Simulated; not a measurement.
# CaTiO3 (I4/mcm): G0W0 under other settings

A base run on CaTiO3 (I4/mcm), then changed inputs.

Method: G0W0 on LDA, plane waves, PAW.

## (1) The starting structure

Symmetry: I4/mcm, No. 140, tetragonal system. Conventional cell: a = 5.498 Å, b = 5.498 Å, c = 7.783 Å, α = 90.00°, β = 90.00°, γ = 90.00°. Nearest to Ca lie 12 O at 2.63 to 2.87 Å. Nearest to Ti lie 6 O at 1.95 Å. Nearest to O lie 2 Ti at 1.95 Å and 4 Ca at 2.75 Å. O has 2 Ti at 1.95 Å and 4 Ca at 2.63 to 2.87 Å nearest. Farther neighbours and most contacts between anions are not listed.

The cell and positions come from the Crystallography Open Database and are kept as given unless a step says otherwise. The default PAW set here is soft_2. Its files were made with PBE.

## (2) The base run: 4×4×4 mesh, 351 empty bands, screening to 120 eV

Now the one-shot GW correction: screening in the RPA, then the self-energy of the levels asked for.

input.yaml reads:

```yaml
crystal:
  lattice:
    - [-2.7492, 2.7492, 3.8914]
    - [2.7492, -2.7492, 3.8914]
    - [2.7492, 2.7492, -3.8914]
  atoms:
    - { symbol: Ca, position: [0.75, 0.25, 0.5] }
    - { symbol: Ca, position: [0.25, 0.75, 0.5] }
    - { symbol: Ti, position: [0.0, 0.0, 0.0] }
    - { symbol: Ti, position: [0.5, 0.5, 0.0] }
    - { symbol: O, position: [0.25, 0.25, 0.0] }
    - { symbol: O, position: [0.75, 0.75, 0.0] }
    - { symbol: O, position: [0.7284, 0.2284, 0.9568] }
    - { symbol: O, position: [0.2284, 0.2716, 0.5] }
    - { symbol: O, position: [0.2716, 0.7716, 0.0432] }
    - { symbol: O, position: [0.7716, 0.7284, 0.5] }
kpoints:
  mp_grid: { grid: [4, 4, 4] }
hamiltonian:
  xc: lda
scf:
  occupations: { method: fixed }
gw:
  n_empty_bands: 351
  ecut_chi: 120
  qp_bands: [v3, c3]
  qp_kpoints: band_edges
  screening: { model: contour_deformation }
```

Command:

```bash
dft run input.yaml --threads 3 --pin off --max-ram 64512MiB --backend cuda --events-out ev --progress --plain --runs-dir out --devices 1 --max-vram 24GiB  # rebuilt from the run's record
```

Numbers of over 12 decimals in the logs are rounded to 6 here.

The log of the run:

```text
GPUs: using 1 of 1 available (devices: 1).
Engine: dft, x86_64-unknown-linux-gnu
Pseudopotentials: kind: paw
Pseudopotential: Ca, paw, valence charge 10, recommended cutoff 420 eV (normal), Ca.paw
Pseudopotential: Ti, paw, valence charge 12, recommended cutoff 420 eV (normal), Ti.paw
Pseudopotential: O, paw, valence charge 6, recommended cutoff 420 eV (normal), O.paw
Functional definition: SPW92
  exchange = slater_x
  correlation = pw_c
device memory: the entry about to start is reckoned to put 2.7 GiB on a device that reports 73.6 GiB free (of which the cap on the GPU budget leaves the run 24.0 GiB)
GPU FFT provider: cuFFT
GPU libraries: cuBLAS 13.8.2, cuFFT 12.4.0, cuSOLVER 12.3.4
Crystal: 10 atoms, lattice volume = 117.646 Å³
Basis set: ecut = 420 eV, 2277 PW (Γ)
Bands: 50, of which v1, the nominal top of the filled ones, is band 40 counted from 1 (39 counted from 0)
Symmetry: 16 space group operations
Space group: I4/mcm (ITA 140), of the structure as read, at distance tolerance 4.9e-5 Å
k-points: 13 of 64
Non-local potential: Ca, projectors of the file, l = 0: 3, l = 1: 2, l = 2: 2
Non-local potential: Ti, projectors of the file, l = 0: 3, l = 1: 2, l = 2: 3, l = 3: 1
Non-local potential: O, projectors of the file, l = 0: 2, l = 1: 2, l = 2: 1
PAW form: soft (Blöchl's): semilocal exchange-correlation on the pseudo side does not see the compensation charge
PAW frozen core: Ca, regenerated for the run's functional, and the local potential with it (the file was generated under x = pbe(κ = 0.804, μ = 0.219515), c = pbe(β = 0.066725))
PAW frozen core: Ti, regenerated for the run's functional, and the local potential with it (the file was generated under x = pbe(κ = 0.804, μ = 0.219515), c = pbe(β = 0.066725))
PAW frozen core: O, regenerated for the run's functional, and the local potential with it (the file was generated under x = pbe(κ = 0.804, μ = 0.219515), c = pbe(β = 0.066725))
PAW one-centre angular grid: Ca, 110 points (default); XC on 64 Gauss nodes
PAW one-centre angular grid: Ti, 590 points (default); XC on 64 Gauss nodes
PAW one-centre angular grid: O, 110 points (default); XC on 64 Gauss nodes
Initial density: superposition of atomic densities (neutral atoms: chi_scale 0, normalization atom), corrected by the library's trained network
Initial wavefunctions: pseudopotential atomic-orbital guess
GPU buffer pool allocated for 64000 grid points (all kernels)
GPU transforms: local potential and band sums: pruned to the plane-wave sphere, on 40×40×40
Functional: x = slater, c = lda
SCF iter   1: F=—  HF=-11794.517467 eV  |F-HF|=—  |Δ(HF+E_count)|=         —  Δρ=2.01e-2  dr2=4.54e-1  ethr=1.77e-3  ⟨swp⟩=4.3  Hψ=2353  notcnv=0  defer=78
[...]
E_vxc        = -1148.161924  (∫ρ·V_xc dr)
  E_paw        = -4506.203448  (= ΣΔE_a)
  E_vpaw       = -685.436565  (= ΣTr[D̂ρ^β])
  E_aug_tail   = 0.015251  (compensation charges beyond the density's cutoff)
  E_ewald      = -5812.928791
  E_core_change = 1.799761  (= ΣΔE_core)
  E_smearing   = -0.000000  (= −TS)
  E_closure    = -0.000000  (closes the sum)
  Σ components = -11794.417908   (vs F -11794.417908, Δ=0.00e0)
--- Band table (eV; the first three rows and the last of 13) ---
  k-point 0: bands = [... 36 lower, 8.1753, 8.4555, 8.5808, 8.5808, 10.4410, 10.4410, 10.4471, 12.6974, ... 6 higher]
  k-point 1: bands = [... 36 lower, 7.9114, 7.9646, 7.9704, 8.5654, 10.5097, 11.4818, 11.5058, 12.5404, ... 6 higher]
  k-point 2: bands = [... 36 lower, 6.8943, 7.8759, 7.8907, 8.5274, 10.5910, 12.3128, 12.3258, 12.3304, ... 6 higher]
  k-point 12: bands = [... 36 lower, 6.8809, 7.9211, 7.9211, 8.4661, 10.6200, 12.2822, 12.2822, 12.4746, ... 6 higher]
--- G₀W₀: contour deformation, 7 samples at zero and on the imaginary axis and 1 off it, 64 q-points, 351 empty bands' worth ---
  eigenvalues of the whole cell's RPA ε∞ on this k-mesh (on a slab, of 1 + 4πα/V) = 6.4143, 6.4143, 6.4487; static W/v taken at q = 0 is 0.155624
  bands read: the sum over 391 bands ends inside a degenerate multiplet in 3 slots, whose members it reads at an even weight; the widest, k=5: bands 391 to 392 (counted from 1) at 1/2 each
  gw.qp_kpoints: band_edges: 12 of 13 stored k-points solved, in 1 pass; an edge of the gap read off the rows below is read off those points alone
    valence top: of the k-points left out ik 6 came nearest to being solved in a further pass, in band 40 (counted from 1, as in the quasiparticle table): it holds the edge there only if its correction is more favourable than any solved in that band by at least 0.507 eV; those differ by 0.058 eV
    conduction bottom: of the k-points left out ik 6 came nearest to being solved in a further pass, in band 41 (counted from 1, as in the quasiparticle table): it holds the edge there only if its correction is more favourable than any solved in that band by at least 1.002 eV; those differ by 0.051 eV
    ik  band        ε_KS         Σx   Σc(E_QP)       V_xc       Z   E_QP_lin       E_QP  E_QP is
     0    38      8.4555   -25.5245     4.5483   -20.8126  0.7155     8.2914     8.2919  root
     0    39      8.5808   -25.7241     4.5001   -21.0745  0.7163     8.4308     8.4312  root
     0    40      8.5808   -25.7241     4.5001   -21.0745  0.7163     8.4308     8.4312  root
     0    41     10.4410   -12.7605    -6.4468   -20.7402  0.7379    12.0267    11.9741  root
     0    42     10.4410   -12.7605    -6.4468   -20.7402  0.7379    12.0267    11.9741  root
     0    43     10.4471   -12.6321    -6.5469   -20.7288  0.7379    12.0516    11.9969  root
     1    38      7.9646   -26.0422     4.4758   -21.3985  0.7226     7.7961     7.7967  root
     1    39      7.9704   -25.9940     4.4543   -21.3735  0.7227     7.8037     7.8043  root
[...]
12    40      8.4661   -25.6536     4.5938   -20.8938  0.7148     8.2996     8.3002  root
    12    41     10.6200   -13.0016    -6.8028   -21.3685  0.7308    12.2433    12.1842  root
    12    42     12.2822   -14.8371    -7.0903   -23.4230  0.6919    13.8564    13.7778  root
    12    43     12.2822   -14.8371    -7.0903   -23.4230  0.6919    13.8564    13.7778  root
[key lines of the parts left out:]
SCF converged after 8 iterations
Free energy (F): -11794.417908 eV
Fermi energy:    8.580790 eV
```

Elapsed: 12 s, on 1 × NVIDIA H100 80GB HBM3 (shared by 3 runs) with 3 threads of AMD EPYC 7R13 (Zen 3), shared host; peak memory 1.6 GiB; 21 s of CPU time.

This step gave:

| Property | Result |
| --- | --- |
| bands summed | 391 |
| RPA ε∞ on this mesh (eigenvalues) | 6.414, 6.414, 6.449 |
| plane waves in the screening matrix | 339 |
| q-points in the mesh | 64 |
| G0W0 gap on the mesh | 3.543 eV |
| k of the valence top | 0, 0, 0 |
| k of the conduction bottom | 0, 0, 0 |
| starting gap on the mesh | 1.860 eV |
| Z at the valence top | 0.7163 |
| Z at the conduction bottom | 0.7379 |
| least direct G0W0 gap on the computed points | 3.543 eV |

The gap on the mesh goes from 1.86 eV to 3.54 eV, a correction of +1.68 eV. Between the two edge states, bare exchange in place of the xc potential would open the gap by 12.63 eV, and correlation takes back 10.95 eV.

## (3) Variant: wider window of levels

input.yaml, as its differences from that of step 2:

```diff
@@ -23,6 +23,6 @@
 gw:
-  n_empty_bands: 351
-  ecut_chi: 120
-  qp_bands: [v3, c3]
-  qp_kpoints: band_edges
+  n_empty_bands: 267
+  ecut_chi: 100
+  qp_bands: [v6, c6]
+  qp_kpoints: [[0, 0, 0]]
   screening: { model: contour_deformation }
```

The log of the run:

```text
GPUs: using 1 of 1 available (devices: 1).
[...]
GPU FFT provider: cuFFT
GPU libraries: cuBLAS 13.8.2, cuFFT 12.4.0, cuSOLVER 12.3.4
Crystal: 10 atoms, lattice volume = 117.646 Å³
Basis set: ecut = 420 eV, 2277 PW (Γ)
Bands: 50, of which v1, the nominal top of the filled ones, is band 40 counted from 1 (39 counted from 0)
[... 1 set-up line as in the run before ...]
[...]
k-points: 13 of 64
[...]
GPU buffer pool allocated for 64000 grid points (all kernels)
[...]
SCF iter   1: F=—  HF=-11794.517467 eV  |F-HF|=—  |Δ(HF+E_count)|=         —  Δρ=2.01e-2  dr2=4.54e-1  ethr=1.77e-3  ⟨swp⟩=4.3  Hψ=2353  notcnv=0  defer=78
[...]
SCF iter   8: F=-11794.417908 eV  HF=-11794.417908 eV  |F-HF|=4.80e-8  |Δ(HF+E_count)|=   2.11e-7  Δρ=8.11e-6  dr2=6.93e-8  ethr=1.25e-10  ⟨swp⟩=12.3  Hψ=3086  notcnv=0
SCF 1 converged in 8 iterations: F = -11794.417908 eV  dr2 = 6.93e-8
[...]
NSCF: frozen V_eff on 13 k-points
[...]
G₀W₀ screening: q 1/13
[... further progress lines ...]
[...]
SCF converged after 8 iterations
Free energy (F): -11794.417908 eV
[...]
Internal energy: -11794.417908 eV  (E = F + TS)
E sigma→0 (E₀):  -11794.417908 eV
Fermi energy:    8.580790 eV
[...]
--- Band table (eV; the first three rows and the last of 13) ---
  k-point 0: bands = [... 36 lower, 8.1753, 8.4555, 8.5808, 8.5808, 10.4410, 10.4410, 10.4471, 12.6974, ... 6 higher]
  k-point 1: bands = [... 36 lower, 7.9114, 7.9646, 7.9704, 8.5654, 10.5097, 11.4818, 11.5058, 12.5404, ... 6 higher]
  k-point 2: bands = [... 36 lower, 6.8943, 7.8759, 7.8907, 8.5274, 10.5910, 12.3128, 12.3258, 12.3304, ... 6 higher]
  k-point 12: bands = [... 36 lower, 6.8809, 7.9211, 7.9211, 8.4661, 10.6200, 12.2822, 12.2822, 12.4746, ... 6 higher]
[...]
`?` marks the rows in doubt; gw_qp.tsv's column doubts and the gw_qp event give each row's grounds
[...]
0    35      8.1616   -26.2765     4.5805   -21.6299  0.7265     8.0955     8.0956  root
     0    36      8.1753   -26.2097     4.5627   -21.5831  0.7263     8.1114     8.1115  root
     0    37      8.1753   -26.2097     4.5627   -21.5831  0.7263     8.1114     8.1115  root
     0    38      8.4555   -25.5245     4.6360   -20.8126  0.7175     8.3795     8.3797  root
     0    39      8.5808   -25.7241     4.5912   -21.0745  0.7183     8.5223     8.5224  root
     0    40      8.5808   -25.7241     4.5912   -21.0745  0.7183     8.5223     8.5224  root
     0    41     10.4410   -12.7605    -6.3497   -20.7402  0.7391    12.1358    12.0711  root
     0    42     10.4410   -12.7605    -6.3497   -20.7402  0.7391    12.1358    12.0711  root
     0    43     10.4471   -12.6321    -6.4522   -20.7288  0.7391    12.1586    12.0916  root
     0    44     12.6974   -14.9326    -7.1144   -23.8266  0.7093    14.5973    14.4771  root ?
     0    45     13.0161   -16.0875    -6.5290   -24.5556  0.7299    15.0432    14.9552  root
     0    46     13.0165   -14.2771    -8.0698   -23.9666  0.6716    14.7581    14.6362  root ?
```

The job ended after 23 s (1 × NVIDIA H100 80GB HBM3 (shared by 3 runs) with 3 threads; peak memory 1.3 GiB).

The G0W0 gap over the points asked for is 3.549 eV.

Absolute levels on the run's own zero. QP, by row:

| k index | band | KS (eV) | Sigma_x (eV) | Sigma_c (eV) | Vxc (eV) | Z | QP linearised (eV) | QP (eV) | source | doubts |
| --- | --- | --- | --- | --- | --- | --- | --- | --- | --- | --- |
| 0 | 35 | 8.162 | -26.28 | 4.58 | -21.63 | 0.7265 | 8.095 | 8.096 | root |  |
| 0 | 36 | 8.175 | -26.21 | 4.563 | -21.58 | 0.7263 | 8.111 | 8.111 | root |  |
| 0 | 37 | 8.175 | -26.21 | 4.563 | -21.58 | 0.7263 | 8.111 | 8.111 | root |  |
| 0 | 38 | 8.456 | -25.52 | 4.636 | -20.81 | 0.7175 | 8.38 | 8.38 | root |  |
| 0 | 39 | 8.581 | -25.72 | 4.591 | -21.07 | 0.7183 | 8.522 | 8.522 | root |  |
| 0 | 40 | 8.581 | -25.72 | 4.591 | -21.07 | 0.7183 | 8.522 | 8.522 | root |  |
| 0 | 41 | 10.44 | -12.76 | -6.35 | -20.74 | 0.7391 | 12.14 | 12.07 | root |  |
| 0 | 42 | 10.44 | -12.76 | -6.35 | -20.74 | 0.7391 | 12.14 | 12.07 | root |  |
| 0 | 43 | 10.45 | -12.63 | -6.452 | -20.73 | 0.7391 | 12.16 | 12.09 | root |  |
| 0 | 44 | 12.7 | -14.93 | -7.114 | -23.83 | 0.7093 | 14.6 | 14.48 | root | energies_apart |
| 0 | 45 | 13.02 | -16.09 | -6.529 | -24.56 | 0.7299 | 15.04 | 14.96 | root |  |
| 0 | 46 | 13.02 | -14.28 | -8.07 | -23.97 | 0.6716 | 14.76 | 14.64 | root | energies_apart |

Against the base:

| setting | base | variant |
| --- | --- | --- |
| empty bands | 351 | 267 |
| screening cutoff (eV) | 120 | 100 |
| levels asked | v3 to c3 | v6 to c6 |
| points asked | band edges | [[0, 0, 0]] |

| quantity | variant | base |
| --- | --- | --- |
| least direct G0W0 gap on the computed points | 3.549 | 3.543 |

## (4) Outcome

```json
{"base": "3.54 eV, 12 s", "wider window of levels": "3.55 eV (at Γ alone), 23 s"}
```

Wider window of levels: the direct gap at Γ is 3.55 eV. The variant differs from the base in empty bands, screening cutoff, levels asked and points asked together, so the change can't be laid to one of them. All runs here use a coarse mesh and modest cutoffs; they test settings and are not final values.

[Paths, hosts, dates, memory and timing lines, banners, echoed tables and standing remarks are left out of the program output.]

[Logs are printed without paths, hosts, clocks, repeated set-up lines and the standing remarks that a program may print on its own settings, such as how far it seeks lower states.]

[Runs of the session that timed out or met a known fault of the program may be left out.]

[Cells called generated may have been cut or substituted from an entry of the Crystallography Open Database or the Materials Project.]

[Hosts, paths, dates, database ids (printed as entryN), source tags and the programs' standing remarks are cut or masked in the printed files.]
